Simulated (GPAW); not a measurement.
**A GW run on H6PbCBr3N (Pm) in GPAW, with inputs changed**

Aim: change inputs of a GW run on H6PbCBr3N (Pm) and see what moves.

Program: GPAW 26.7.0. Level of theory: LDA and many-body steps on it, plane waves. Results are calculated unless marked as measured.

Most raw output is cut from this account.

## Step 1: The starting structure

The structure is monoclinic, space group Pm (No. 6). The conventional cell has a = 6.039 Å, b = 6.060 Å, c = 6.128 Å, α = 90.00°, β = 90.07°, γ = 90.00°. Nearest to H lie 1 N at 1.04 Å. Nearest to H lie 1 C at 1.09 Å. Nearest to H lie 1 C at 1.10 Å. Nearest to Pb lie 6 Br at 2.98 to 3.11 Å. Nearest to C lie 3 H at 1.09 to 1.10 Å and 1 N at 1.49 Å. Farther neighbours and most contacts between anions are not listed.

Structure file:

```cif
data_structure
_symmetry_space_group_name_H-M 'Pm'
_symmetry_Int_Tables_number 6
_cell_length_a 6.0385
_cell_length_b 6.0597
_cell_length_c 6.1282
_cell_angle_alpha 90.000
_cell_angle_beta 90.072
_cell_angle_gamma 90.000
_cell_volume 224.24
loop_
_atom_site_label
_atom_site_type_symbol
_atom_site_symmetry_multiplicity
_atom_site_Wyckoff_symbol
_atom_site_fract_x
_atom_site_fract_y
_atom_site_fract_z
_atom_site_occupancy
H1 H 2 c 0.21826 0.86210 0.96819 1
H2 H 1 a 0.17779 0.00000 0.19864 1
H3 H 2 c 0.82510 0.85194 0.06162 1
H4 H 1 a 0.86934 0.00000 0.81171 1
Pb1 Pb 1 b 0.47527 0.50000 0.47799 1
C1 C 1 a 0.89731 0.00000 0.98852 1
Br1 Br 1 b 0.43003 0.50000 0.97275 1
Br2 Br 1 a 0.43485 0.00000 0.51271 1
Br3 Br 1 b 0.96654 0.50000 0.44074 1
N1 N 1 a 0.14061 0.00000 0.03246 1
```

The cell and positions are those that the Materials Project relaxed with its own functionals (PBE, PBE+U or r2SCAN), kept fixed. Spin-orbit coupling is left out unless a step names it.

## Step 2: Base

This step: GPAW 26.7.0; G0W0 on LDA, plane waves, PAW.

G0W0 replaces the xc potential by the self-energy, built once from these orbitals. Only a window of levels is corrected, while the sums run over the empty bands that the input names.

The input, run.py:

```python
import json
import numpy as np
from gpaw.mpi import world
from gpaw.response.g0w0 import G0W0

gw = G0W0('full.gpw',
    filename='gw',
    kpts=[0, 7],
    bands=(23, 27),
    ecut=39,
    nbands=124,
    integrate_gamma='WS',
    ppa=True)
gw.calculate()
res = {mode: {k: v for k, v in r.items() if k != 'sigma_eskwn'}
       for mode, r in gw.all_results.items()}

if world.rank == 0:
    with open('result.json', 'w') as f:
        json.dump(res, f, default=lambda x: x.tolist())
```

Command:

```
$ mpirun -n 8 gpaw python run.py
```

The job ended after 26 s (8 MPI ranks of AMD EPYC 7R43, shared host; peak memory 3.9 GiB).

This step gave:

```
G0W0 gap on the points computed              : 2.981 eV
least direct G0W0 gap on the computed points : 2.981 eV
Z at the valence top                         : 0.8041
Z at the conduction bottom                   : 0.8171
starting gap on the mesh                     : 1.898 eV
k of the valence top                         : 0.5, 0.5, 0.5
k of the conduction bottom                   : 0.5, 0.5, 0.5
```

The gap on the mesh goes from 1.90 eV to 2.98 eV, a correction of +1.08 eV.

## Step 3: Fewer bands

Edit run.py of step 2 so:

```diff
@@ -9,4 +9,4 @@
     bands=(23, 27),
-    ecut=39,
-    nbands=124,
+    ecut=52,
+    nbands=35,
     integrate_gamma='WS',
```

Command:

```
$ mpirun -n 8 gpaw python run.py
```

Wall time 17 s (8 MPI ranks); peak memory 3.8 GiB.

Numbers from this step:

```
G0W0 gap on the points computed              : 3.562 eV
least direct G0W0 gap on the computed points : 3.562 eV
Z at the valence top                         : 0.7905
Z at the conduction bottom                   : 0.8136
starting gap on the mesh                     : 1.898 eV
k of the valence top                         : 0.5, 0.5, 0.5
k of the conduction bottom                   : 0.5, 0.5, 0.5
```

## Step 4: No empty band in the sums

Edit run.py of step 3 so:

```diff
@@ -10,3 +10,3 @@
     ecut=52,
-    nbands=35,
+    nbands=25,
     integrate_gamma='WS',
```

Command:

```
$ mpirun -n 8 gpaw python run.py
```

The job ended after 14 s (8 MPI ranks; peak memory 4 GiB; 1.8 min of CPU time).

The run ended normally, though the input holds a fault or crude settings.

The fault put into this input: no empty band in the sums.

## Step 5: The runs together

Times are wall times on 8 MPI ranks of AMD EPYC 7R43, shared host, good to a factor of about two.

| run | mesh | bands | screening cutoff (eV) | DFT gap (eV) | gap on the mesh (eV) | direct (eV) | time |
| --- | --- | --- | --- | --- | --- | --- | --- |
| base | 2×2×2 | 124 | 39 | 1.898 | 2.981 | 2.981 | 26 s |
| fewer bands | 2×2×2 | 35 | 52 | 1.898 | 3.562 | 3.562 | 17 s |

## Step 6: Summary of results

```yaml
base: 2.981 eV
fewer_bands: 3.562 eV
known_limits: not at the basis limit; no spin-orbit coupling; coarse k mesh
```

Fewer bands: +0.581 eV against base (keys changed: ecut_chi and nbands; the shift is their joint effect). Bands and cutoff are finite, so the gap is not at the basis limit. The miss can reach some tenths of an eV and take either sign; the mesh is an error of its own. These stock PAW sets were not made for GW; the filled d or f shell of Br lies in the frozen core, which bears on start and correction. In the G0W0 runs levels were corrected at 2 k points alone, so a gap called «on the mesh» is the least over those, and an edge elsewhere would be missed. The 2×2×2 mesh is coarse for this cell, which bears on the long-range parts of exchange and screening. Where an edge is built on 6p states of lead, bismuth or thallium, scalar-relativistic gaps usually stand too wide, by a few tenths to over one eV. The many-body steps are scalar-relativistic: spin-orbit coupling is not in them.

[Paths, hosts, dates, memory and timing lines, banners, echoed tables and standing remarks are left out of the program output.]

[Logs are printed without paths, hosts, clocks, repeated set-up lines and the standing remarks that a program may print on its own settings, such as how far it seeks lower states.]

[Runs of the session that timed out or met a known fault of the program may be left out.]

[Hosts, paths, dates, database ids (printed as entryN), source tags and the programs' standing remarks are cut or masked in the printed files.]
